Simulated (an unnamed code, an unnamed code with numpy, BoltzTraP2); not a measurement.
Records of electronic-structure calculations.

```cif
data_nays2
_symmetry_space_group_name_H-M 'R-3m:H'
_symmetry_Int_Tables_number 166
_cell_length_a 3.9604
_cell_length_b 3.9604
_cell_length_c 19.8670
_cell_angle_alpha 90.000
_cell_angle_beta 90.000
_cell_angle_gamma 120.000
_cell_volume 269.86
loop_
_atom_site_label
_atom_site_type_symbol
_atom_site_symmetry_multiplicity
_atom_site_Wyckoff_symbol
_atom_site_fract_x
_atom_site_fract_y
_atom_site_fract_z
_atom_site_occupancy
Na1 Na 3 a 0.00000 0.00000 0.00000 1
Y1 Y 3 b 0.66667 0.33333 0.83333 1
S1 S 6 c 0.33333 0.66667 0.90818 1
_calc_subject 'NaYS2: polar coupling, polarons and model mobilities'
_calc_method 'DFT LDA, scalar-relativistic, plane waves, PAW'
_calc_program 'unnamed code and the unnamed code with numpy post-processing'
_calc_settings_of_one_run 'cutoff 420 eV, 9×9×9 k-mesh, Gaussian occupations, smearing width 0.02 eV'
_calc_cost '3 runs, 5.6 min in all on 2 threads of Arm Neoverse V2, shared host (the runs of this entry)'
_calc_notes 'The program’s warnings: stress SCF threshold loose. The continuum model cannot tell whether a carrier traps itself on a few atoms, as holes do in many halides and oxides. Two models stand side by side: the polaron model dresses the carrier and counts polar modes alone, while the relaxation-time model keeps the bare mass and adds acoustic and impurity scattering, so their mobilities need not agree. Hellwarth’s formula also reads low where kT is well under the phonon energy, by about 3kT/2ħω. These are closed-form models on parabolic, isotropic bands, good for trends. They leave out intervalley, optical deformation and piezoelectric scattering, so where polar coupling is weak the mobilities can be several times too high, for holes up to ten times. Semilocal functionals usually give gaps that are too small, and light masses that are too light along with them. Spin–orbit coupling is left out, which can shift and split bands of the heavier elements. The cell is held at the given size, where this functional leaves a pressure of -2.7 GPa; gaps, masses and elastic constants belong to that cell.'
_calc_electron_polaron 'α = 1.82, binding 71 meV, Hellwarth mobility (polar modes) 26.3 cm²/Vs at 300 K'
_calc_hole_polaron 'α = 2.45, binding 96.5 meV, Hellwarth mobility (polar modes) 8.85 cm²/Vs at 300 K'
_calc_hole_mobility_model_300_k_1e17_cm_minus3 '18.1 cm²/Vs'
_calc_electron_hydrogenic_level '35.2 meV, effective-mass donor or acceptor, conductivity mass and static constant'
_calc_electron_bohr_radius '14.2 Å'
_calc_froehlich_estimate_of_the_gap_shift '-161.8 meV, zero-point, weak-coupling estimate'
```

[Launcher and loader lines and one remark on files are left out of these logs.]

[Logs are printed without paths, hosts, clocks, repeated set-up lines and the standing remarks that a program may print on its own settings, such as how far it seeks lower states.]

[Hosts, paths, dates, database ids (printed as entryN), source tags and the programs' standing remarks are cut or masked in the printed files.]
